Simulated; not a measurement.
# Ga: valence-band photoemission, part 2 of 4

Wanted: projected DOS of Ga, weighted into photoemission and X-ray emission spectra, at several levels of theory.

DFT, PBE, plane-wave PAW, default files, scalar-relativistic (the session's first sound run).

So far: Starting point; The base run.

## (2) The base run (continued)

How the area divides among the shells (%):

```csv
shell,21.2 eV,40.8 eV,60 eV,1486.7 eV,5950 eV
Ga 4s,1.5,2.9,1.3,4.9,36.4
Ga 4p,98.5,2.0,0.3,2.8,7.7
Ga 3d,0.0,95.1,98.3,92.3,55.9
```

Cross sections used, in Mb an electron:

```csv
shell,21.2 eV,40.8 eV,60 eV,1486.7 eV,5950 eV
Ga 4s,0.0091,0.067,0.060,5.8e-4,3.3e-5
Ga 4p,0.35,0.035,0.013,2.1e-4,5.0e-6
Ga 3d,-,0.40,0.76,0.0015,7.6e-6
```

The DOS rests on a finite mesh, so a small value at the Fermi level is uncertain. At the Fermi level the DOS is 0.67 states/eV a cell, and on the broadened curves Ga 4p holds 81 % of the total there.

## (3) With spin–orbit coupling

This step: DFT, PBE, plane-wave PAW, default files, with spin-orbit coupling.

Spin–orbit coupling splits and shifts levels of heavy atoms, so the bands are solved again with spinors.

The input, input.yaml:

```yaml
crystal:
  lattice:
    - [2.2615, -3.8305, 0.0]
    - [2.2615, 3.8305, 0.0]
    - [0.0, 0.0, 4.524]
  atoms:
    - { symbol: Ga, position: [0.3451, 0.6549, 0.419] }
    - { symbol: Ga, position: [0.1549, 0.8451, 0.919] }
    - { symbol: Ga, position: [0.6549, 0.3451, 0.581] }
    - { symbol: Ga, position: [0.8451, 0.1549, 0.081] }
kpoints:
  mp_grid: { grid: [10, 10, 8] }
  band_path:
    path:
      - [[0.0, 0.0, 0.0], [-0.5, 0.5, 0.0], [-0.337141, 0.662859, 0.0]]
      - [[0.337141, 0.337141, 0.0], [0.0, 0.0, 0.0], [0.0, 0.0, 0.5], [0.337141, 0.337141, 0.5]]
      - [[-0.337141, 0.662859, 0.5], [-0.5, 0.5, 0.5], [-0.5, 0.5, 0.0]]
      - [[0.0, 0.0, 0.0], [0.0, 0.5, 0.0], [0.0, 0.5, 0.5]]
    npoints: 10
scf:
  occupations: { method: fermi_dirac, width: 0.05 }
  n_extra_bands: 24
hamiltonian:
  xc: pbe
  pseudopotentials: { kind: paw_fr }
output:
  forces: true
  stress: true
  dos:
    projected: true
    de: 0.05
    e_range: [-30, 12]
    nscf_kmesh: { grid: [16, 16, 14] }
    method: { smearing: { sigma: 0.08, scheme: gaussian } }
  fatbands: true
magnetization:
  noncollinear: true
  spin_orbit: true
```

On the command line:

```console
$ dft run input.yaml --threads 2 --pin off --max-ram 4096MiB --backend cpu --events-out ev --progress --plain --runs-dir out
```

Numbers of over 12 decimals in the logs are rounded to 6 here.

What it wrote:

```text
[...]
non-collinear run that drives no moment, with spin-orbit: no starting moment large enough to seed its density (crystal.atoms[].spin), no starting occupations that ask for one, no magnetisation constraint and no magnetic field, so the semilocal B_xc is pinned to zero
Crystal: 4 atoms, lattice volume = 78.380 Å³
Basis set: ecut = 420 eV, 1517 PW (Γ), exchange–correlation on 60×60×64 points (8 copies of the dense FFT grid, shifted against one another)
Bands: 76, of which v1, the nominal top of the filled ones, is band 52 counted from 1 (51 counted from 0)
Symmetry: 8 space group operations + 8 with time reversal
[...]
k-points: 155 of 800
Projection manifold: j_resolved (fully-relativistic pseudo-atomic orbitals)
[...]
SCF iter   1: F=—  HF=-15132.472135 eV  |F-HF|=—  |Δ(HF+E_count)|=         —  Δρ=2.77e-2  dr2=4.64e-1  dr2_m=0.00e0 (ungated)  ethr=3.10e-3  |M|=0.00e0 ∫|m|=0.00e0 μB  |m|>n=0.0e0 m-floor=0.0e0 τ_xc=0.0e0  β_m=0.30  ⟨swp⟩=5.1  Hψ=24105  notcnv=0  defer=1394
[...]
spin=Noncollinear: Kerker preconditioning applied to the charge; magnetization (m_x, m_y, m_z) channels mix plain (no charge-response kernel on spin).
SCF iter   2: F=—  HF=-15132.405531 eV  |F-HF|=—  |Δ(HF+E_count)|=   6.66e-2  Δρ=2.16e-2  dr2=2.67e-1  dr2_m=0.00e0 (ungated)  ethr=8.92e-4  |M|=0.00e0 ∫|m|=0.00e0 μB  |m|>n=0.0e0 m-floor=0.0e0 τ_xc=0.0e0  β_m=0.61  ⟨swp⟩=2.0  Hψ=7401  notcnv=0  defer=2478
[...]
SCF iter   8: F=-15132.380405 eV  HF=-15132.380405 eV  |F-HF|=4.64e-8  |Δ(HF+E_count)|=   7.37e-7  Δρ=1.39e-5  dr2=9.40e-8  dr2_m=0.00e0 (ungated)  ethr=1.92e-10  |M|=0.00e0 ∫|m|=0.00e0 μB  |m|>n=0.0e0 m-floor=0.0e0 τ_xc=0.0e0  ⟨swp⟩=8.8  Hψ=32650  notcnv=0
SCF 1 converged in 8 iterations: F = -15132.380405 eV  dr2 = 9.40e-8
[...]
NSCF: frozen V_eff on 94 k-points
[...]
SCF converged after 8 iterations
Magnetization: |M| = 0.0000 μB,  M = (+0.0000, +0.0000, +0.0000) μB
Absolute magnetization: 0.0000 μB (∫|m|)
  site 0: m = (+0.0000, +0.0000, +0.0000) μB, |m| = 0.0000 μB  (R = 1.02 Å)
  site 1: m = (+0.0000, +0.0000, +0.0000) μB, |m| = 0.0000 μB  (R = 1.02 Å)
  site 2: m = (+0.0000, +0.0000, +0.0000) μB, |m| = 0.0000 μB  (R = 1.02 Å)
  site 3: m = (+0.0000, +0.0000, +0.0000) μB, |m| = 0.0000 μB  (R = 1.02 Å)
Free energy (F): -15132.380405 eV
[...]
Internal energy: -15132.371909 eV  (E = F + TS)
E sigma→0 (E₀):  -15132.376157 eV
Entropy (-TS):   -0.008496 eV (-2.124 meV/atom)
Fermi energy:    9.015901 eV
[...]
--- Forces (eV/Å), atoms counted from 1 ---
  atom   1  Ga     0.00000000     0.12259532    -0.03654258
  atom   2  Ga    -0.00000000    -0.12259532    -0.03654258
  atom   3  Ga    -0.00000000    -0.12259532     0.03654258
  atom   4  Ga     0.00000000     0.12259532     0.03654258
  max |Σ_I F_I| component: 1.39e-17 eV/Å
--- Stress (GPa, compression-positive) ---
        1.856834       0.000000       0.000000
        0.000000       2.223472       0.000000
        0.000000       0.000000       1.507355
  P = ⅓ Tr σ = 1.8626 GPa (18.626 kbar)
--- Band table (eV; the first three rows and the last of 155) ---
  k-point 0: bands = [... 48 lower, 7.3675, 7.3675, 8.2691, 8.2691, 9.9603, 9.9603, 9.9833, 9.9833, ... 20 higher]
  k-point 1: bands = [... 48 lower, 7.4859, 7.4859, 8.3486, 8.3486, 9.7724, 9.7724, 10.1255, 10.1255, ... 20 higher]
  k-point 2: bands = [... 48 lower, 7.9451, 7.9451, 8.5664, 8.5664, 9.7478, 9.7478, 10.1184, 10.1184, ... 20 higher]
  k-point 154: bands = [... 48 lower, 7.7948, 7.7948, 7.7948, 7.7948, 8.1259, 8.1259, 8.1259, 8.1259, ... 20 higher]
```

Run time: 8.7 min. Hardware: 2 threads of Arm Neoverse V2, shared host; peak memory 2.7 GiB.

This step gave:

- free energy: -15132.3804 eV
- energy at zero smearing: -15132.3762 eV
- smearing term TS: 0.008496 eV
- Fermi energy: 9.016 eV
- pressure: 1.863 GPa
- DOS at the Fermi level: 0.84 states/eV/cell

Electronic bands along the path, in eV, zero at the Fermi level; # counts the bands kept:

```csv
point,#9,#10,#11,#12,#13,#14,#15,#16
Γ,-1.68,-1.68,-0.78,-0.78,0.92,0.92,0.94,0.94
halfway,-2.32,-2.32,-2.00,-2.00,1.81,1.81,2.85,2.85
Y,-1.70,-1.70,-1.48,-1.48,1.09,1.09,1.21,1.21
halfway,-1.52,-1.52,-1.33,-1.33,1.41,1.41,1.47,1.47
C0,-1.02,-1.02,-0.25,-0.25,-0.10,-0.10,1.01,1.01
jump to Σ0,-1.02,-1.02,-0.25,-0.25,-0.10,-0.10,1.01,1.01
halfway,-1.58,-1.58,-0.24,-0.24,0.87,0.87,2.23,2.23
Γ,-1.68,-1.68,-0.78,-0.78,0.92,0.92,0.94,0.94
halfway,-1.10,-1.10,-0.48,-0.48,0.70,0.70,1.07,1.07
Z,-0.03,-0.03,-0.03,-0.03,0.09,0.09,0.09,0.09
halfway,-1.77,-1.77,-1.77,-1.77,2.47,2.47,2.51,2.51
A0,-3.61,-3.61,-3.61,-3.61,4.06,4.06,4.10,4.10
jump to E0,-3.61,-3.61,-3.61,-3.61,4.06,4.06,4.10,4.10
halfway,-3.01,-3.01,-3.00,-3.00,1.40,1.40,1.41,1.41
T,-1.25,-1.25,-1.25,-1.25,-0.92,-0.92,-0.92,-0.92
halfway,-2.74,-2.74,-1.09,-1.09,0.81,0.81,1.10,1.10
Y,-1.70,-1.70,-1.48,-1.48,1.09,1.09,1.21,1.21
jump to Γ,-1.68,-1.68,-0.78,-0.78,0.92,0.92,0.94,0.94
halfway,-1.66,-1.66,-1.05,-1.05,1.94,1.94,2.32,2.32
S,-1.31,-1.31,-1.31,-1.31,0.76,0.76,0.76,0.76
halfway,-1.99,-1.99,-1.96,-1.96,1.89,1.89,1.90,1.90
R,-1.55,-1.55,-1.54,-1.54,0.50,0.50,0.52,0.52
```

Of the projections kept (Ga s, Ga p, not projected), the largest for each band there; the rest of the weight can lie on other orbitals:

```csv
point,#9,#10,#11,#12,#13,#14,#15,#16
Γ,Ga p 0.99,Ga p 0.99,Ga p 0.98,Ga p 0.98,Ga p 0.95,Ga p 0.95,Ga p 0.51,Ga p 0.51
Y,Ga s 0.54,Ga s 0.54,Ga p 0.92,Ga p 0.92,Ga p 0.90,Ga p 0.90,Ga p 0.90,Ga p 0.90
C0,Ga p 0.97,Ga p 0.97,Ga p 0.78,Ga p 0.78,Ga s 0.54,Ga s 0.54,Ga p 0.53,Ga p 0.53
Σ0,Ga p 0.97,Ga p 0.97,Ga p 0.78,Ga p 0.78,Ga s 0.54,Ga s 0.54,Ga p 0.53,Ga p 0.53
Γ,Ga p 0.99,Ga p 0.99,Ga p 0.98,Ga p 0.98,Ga p 0.95,Ga p 0.95,Ga p 0.51,Ga p 0.51
Z,Ga p 0.93,Ga p 0.93,Ga p 0.93,Ga p 0.93,Ga p 0.95,Ga p 0.95,Ga p 0.95,Ga p 0.95
```

Simulated valence spectra by photon energy, shown to 13 eV, since a deeper line would dwarf them at some energies; the 100 % can be that line's tail at the edge; this run's widths, added to any smearing of the DOS itself: Gaussian 0.15 eV, Lorentzian 0.05 eV. Intensity against binding energy, zero at the Fermi level; values in % of the maximum within 13 eV:

```csv
binding energy (eV),21.2 eV,100 eV,150 eV,1486.7 eV,8047.8 eV
-1,0.432,1.65,1.64,0.821,0.385
0,20.6,14.0,13.9,22.7,15.4
1,88.6,47.5,48.1,85.7,52.8
2,68.5,44.1,43.5,77.5,54.8
3,55.9,49.9,47.3,84.7,71.6
4,26.1,38.9,35.8,60.7,59.1
5,34.6,55.9,51.1,87.7,87.6
6,32.6,56.4,51.5,86.3,86.7
7,29.3,60.7,55.4,88.3,90.2
8,23.3,48.3,44.4,67.6,67.9
9,22.5,49.9,45.8,68.9,69.9
10,12.7,39.8,36.6,49.2,50.6
11,0.938,28.5,27.7,15.3,12.4
12,-,43.3,43.3,10.4,1.01
```

Maxima picked by a test of local sharpness, so broad peaks and shoulders can be missing; peaks within 0.45 eV of a curve's cut are left out. Valence peaks, by row, the first 40 of 67 rows:

```csv
photon energy (eV),binding energy (eV),height (% of the maximum within 13 eV),main shell,its share (%)
21.2,9,22.9,Ga 4p,96.99
21.2,8.5,23.34,Ga 4p,97.16
21.2,7.85,24.68,Ga 4p,97.18
21.2,7,29.43,Ga 4p,97
21.2,6.05,33.76,Ga 4p,97.45
21.2,5.5,39.34,Ga 4p,97.59
21.2,5.15,35.43,Ga 4p,97.64
21.2,4.85,36.53,Ga 4p,97.53
21.2,4.25,34.68,Ga 4p,97.62
21.2,2.85,58.72,Ga 4p,99.04
21.2,1.3,100,Ga 4p,99.65
100,15.2,60385,Ga 3d,99.99
100,14.65,63320,Ga 3d,99.99
100,9,50.5,Ga 4s,52.61
100,8.5,48.8,Ga 4s,52.3
100,7.85,50.61,Ga 4s,52.88
100,7,61.07,Ga 4s,55.65
100,6.05,58.47,Ga 4s,56.78
100,5.55,63.73,Ga 4s,57.58
100,5.15,56.61,Ga 4s,56.96
100,4.85,59.59,Ga 4s,58.23
100,4.25,55.09,Ga 4s,57.78
100,2.95,50.75,Ga 4s,46.28
100,2.35,43.66,Ga 4s,38.3
100,1.35,53.59,Ga 4p,43.07
150,15.2,60391,Ga 3d,99.99
150,14.65,63327,Ga 3d,99.99
150,9.25,43.64,Ga 4s,46
150,9,46.32,Ga 4s,46.83
150,8.5,44.82,Ga 4s,46.49
150,7.85,46.45,Ga 4s,47.05
150,7,55.72,Ga 4s,49.8
150,6.05,53.4,Ga 4s,50.75
150,5.55,58.19,Ga 4s,51.49
150,5.15,51.77,Ga 4s,50.85
150,4.85,54.33,Ga 4s,52.15
150,4.25,50.3,Ga 4s,51.67
150,2.95,48.22,Ga 4s,39.78
150,1.35,54.1,Ga 4p,48.37
1487,15.2,14144,Ga 3d,99.89
```

Spectra as before, but with a recipe of its own (widths, and in some runs the light), which changes peak heights and what is resolved: Gaussian 0.15 eV, Lorentzian 0.05 eV plus 0 times the binding energy, unpolarised light, analyser at 60°, Fermi edge at 300 K; some photon energies differ too.

The two runs compared:

```csv
quantity,this run,base run,difference
DOS at the Fermi level (states/eV/cell),0.84,0.6659,0.174
```

## (4) With r²SCAN

This step: DFT, r2SCAN, plane-wave PAW, default files, scalar-relativistic.

The run is repeated with r²SCAN on the same cell, to see how much the levels hang on the functional.

Changes to input.yaml since step 3:

```diff
@@ -21,6 +21,6 @@
   occupations: { method: fermi_dirac, width: 0.05 }
-  n_extra_bands: 24
+  n_extra_bands: 12
 hamiltonian:
-  xc: pbe
-  pseudopotentials: { kind: paw_fr }
+  xc: r2scan
+  pseudopotentials: { kind: paw }
 output:
@@ -33,6 +33,2 @@
     nscf_kmesh: { grid: [16, 16, 14] }
-    method: { smearing: { sigma: 0.08, scheme: gaussian } }
   fatbands: true
-magnetization:
-  noncollinear: true
-  spin_orbit: true
```

What it wrote:

```text
[...]
Crystal: 4 atoms, lattice volume = 78.380 Å³
Basis set: ecut = 500 eV, 1997 PW (Γ), exchange–correlation on 144×144×144 points (64 copies of the dense FFT grid, shifted against one another)
Bands: 38, of which v1, the nominal top of the filled ones, is band 26 counted from 1 (25 counted from 0)
Symmetry: 8 space group operations
[...]
k-points: 155 of 800
[...]
SCF iter   1: F=—  HF=-15161.035980 eV  |F-HF|=—  |Δ(HF+E_count)|=         —  Δρ=1.12e-2  dr2=4.11e-2  dr2_τ=4.49e-3  ethr=1.77e-3  ⟨swp⟩=5.4  Hψ=23876  notcnv=0  defer=71
[...]
SCF iter   7: F=-15161.056309 eV  HF=-15161.056309 eV  |F-HF|=4.35e-9  |Δ(HF+E_count)|=   1.42e-7  Δρ=5.27e-6  dr2=3.43e-8  dr2_τ=4.67e-10  ethr=1.92e-10  ⟨swp⟩=7.7  Hψ=32017  notcnv=0
SCF 1 converged in 7 iterations: F = -15161.056309 eV  dr2 = 3.43e-8
[...]
SCF converged after 7 iterations
Free energy (F): -15161.056309 eV
[...]
Internal energy: -15161.048719 eV  (E = F + TS)
E sigma→0 (E₀):  -15161.052514 eV
Entropy (-TS):   -0.007590 eV (-1.898 meV/atom)
Fermi energy:    8.899101 eV
[...]
--- Forces (eV/Å), atoms counted from 1 ---
  atom   1  Ga     0.00000000     0.14250995    -0.05732034
  atom   2  Ga    -0.00000000    -0.14250995    -0.05732034
  atom   3  Ga    -0.00000000    -0.14250995     0.05732034
  atom   4  Ga     0.00000000     0.14250995     0.05732034
  max |Σ_I F_I| component: 4.16e-17 eV/Å
--- Stress (GPa, compression-positive) ---
       -1.406581       0.000000       0.000000
        0.000000      -1.087020       0.000000
        0.000000       0.000000      -1.098487
  P = ⅓ Tr σ = -1.1974 GPa (-11.974 kbar)
--- Band table (eV; the first three rows and the last of 155) ---
  k-point 0: bands = [... 22 lower, 5.0492, 7.0833, 7.2275, 8.0358, 9.8754, 10.0485, 10.0752, 14.3348, ... 8 higher]
  k-point 1: bands = [... 22 lower, 6.4122, 7.2072, 7.3373, 8.1162, 9.7499, 10.0731, 10.4392, 13.4307, ... 8 higher]
  k-point 2: bands = [... 22 lower, 7.5719, 7.6659, 7.7853, 8.3367, 9.7560, 10.0339, 10.7525, 12.7962, ... 8 higher]
  k-point 154: bands = [... 22 lower, 3.3171, 3.3171, 7.5724, 7.5724, 8.0405, 8.0405, 15.9937, 15.9937, ... 8 higher]
```

Run time: 75 s. Hardware: 2 threads; peak memory 1.2 GiB; 2.5 min of CPU time.

This step gave:

* free energy: -15161.0563 eV
* energy at zero smearing: -15161.0525 eV
* smearing term TS: 0.007590 eV
* Fermi energy: 8.899 eV
* pressure: -1.197 GPa
* share of occupied states in no projected shell: 0.0015 of the occupied states in the window
* DOS at the Fermi level: 0.5953 states/eV/cell

The electronic bands at the labelled points (eV, zero at the Fermi level; # counts the bands kept):

```csv
point,#3,#4,#5,#6,#7,#8,#9,#10
Γ,-3.88,-1.84,-1.70,-0.89,0.95,1.12,1.15,5.41
halfway,-4.33,-2.85,-2.46,-2.00,1.84,2.97,3.50,4.23
Y,-4.33,-3.47,-1.72,-1.60,1.13,1.33,3.57,3.94
halfway,-6.12,-1.68,-1.55,-1.45,1.54,1.54,1.78,2.56
C0,-6.83,-1.16,-1.10,-0.33,0.01,1.19,2.17,2.94
jump to Σ0,-6.83,-1.16,-1.10,-0.33,0.01,1.19,2.17,2.94
halfway,-4.96,-2.96,-1.66,-0.35,1.08,2.40,3.01,3.95
Γ,-3.88,-1.84,-1.70,-0.89,0.95,1.12,1.15,5.41
halfway,-1.35,-1.26,-1.14,-0.59,0.83,1.11,1.82,3.87
Z,-0.12,-0.12,-0.04,-0.04,0.03,0.03,2.23,2.23
halfway,-4.38,-4.38,-1.87,-1.87,2.69,2.69,3.73,3.73
A0,-6.30,-6.30,-3.77,-3.77,4.29,4.29,5.37,5.37
jump to E0,-6.30,-6.30,-3.77,-3.77,4.29,4.29,5.37,5.37
halfway,-5.65,-5.65,-3.15,-3.15,1.50,1.50,6.79,6.79
T,-5.61,-5.61,-1.35,-1.35,-0.89,-0.89,7.07,7.07
halfway,-4.95,-4.54,-2.92,-1.08,0.85,1.10,3.08,4.65
Y,-4.33,-3.47,-1.72,-1.60,1.13,1.33,3.57,3.94
jump to Γ,-3.88,-1.84,-1.70,-0.89,0.95,1.12,1.15,5.41
halfway,-3.92,-3.57,-1.77,-1.12,2.08,2.54,2.86,3.45
S,-3.60,-3.60,-1.45,-1.45,0.91,0.91,4.33,4.33
halfway,-4.77,-4.77,-2.09,-2.09,2.09,2.09,3.95,3.95
R,-6.50,-6.50,-1.68,-1.68,0.69,0.69,7.49,7.49
```

Of the projections kept (Ga s, Ga p, not projected), the largest for each band there; the rest of the weight can lie on other orbitals:

```csv
point,#3,#4,#5,#6,#7,#8,#9,#10
Γ,Ga p 0.71,Ga p 0.99,Ga s 0.76,Ga p 0.98,Ga p 0.95,Ga p 0.97,Ga p 0.49,Ga p 0.68
Y,Ga s 0.94,Ga p 0.99,Ga s 0.51,Ga p 0.93,Ga p 0.90,Ga p 0.90,Ga p 0.66,Ga p 0.98
C0,Ga p 0.58,Ga p 0.99,Ga p 0.74,Ga p 0.79,Ga s 0.64,Ga p 0.53,Ga p 0.92,Ga p 0.65
Σ0,Ga p 0.58,Ga p 0.99,Ga p 0.74,Ga p 0.79,Ga s 0.64,Ga p 0.53,Ga p 0.92,Ga p 0.65
Γ,Ga p 0.71,Ga p 0.99,Ga s 0.76,Ga p 0.98,Ga p 0.95,Ga p 0.97,Ga p 0.49,Ga p 0.68
Z,Ga p 0.76,Ga p 0.76,Ga p 0.98,Ga p 0.98,Ga s 0.61,Ga s 0.61,Ga p 0.78,Ga p 0.78
```

Side by side:

```csv
quantity,this run,base run,difference
DOS at the Fermi level (states/eV/cell),0.5953,0.6659,-0.0706
```

Of the bands kept, 2 cross the Fermi level on this path.

(Continued in part 3 of 4.)

[Logs are printed without paths, hosts, clocks, repeated set-up lines and the standing remarks that a program may print on its own settings, such as how far it seeks lower states.]

[Hosts, paths, dates, database ids (printed as entryN), source tags and the programs' standing remarks are cut or masked in the printed files.]

[Maps of the electrostatic potential energy from the program leave out the sawtooth potential of an applied field or a dipole correction, so their vacuum need not be flat; work functions include it.]

[Peak lists hold at most the 14 tallest peaks of each spectrum; further lines can be left out.]
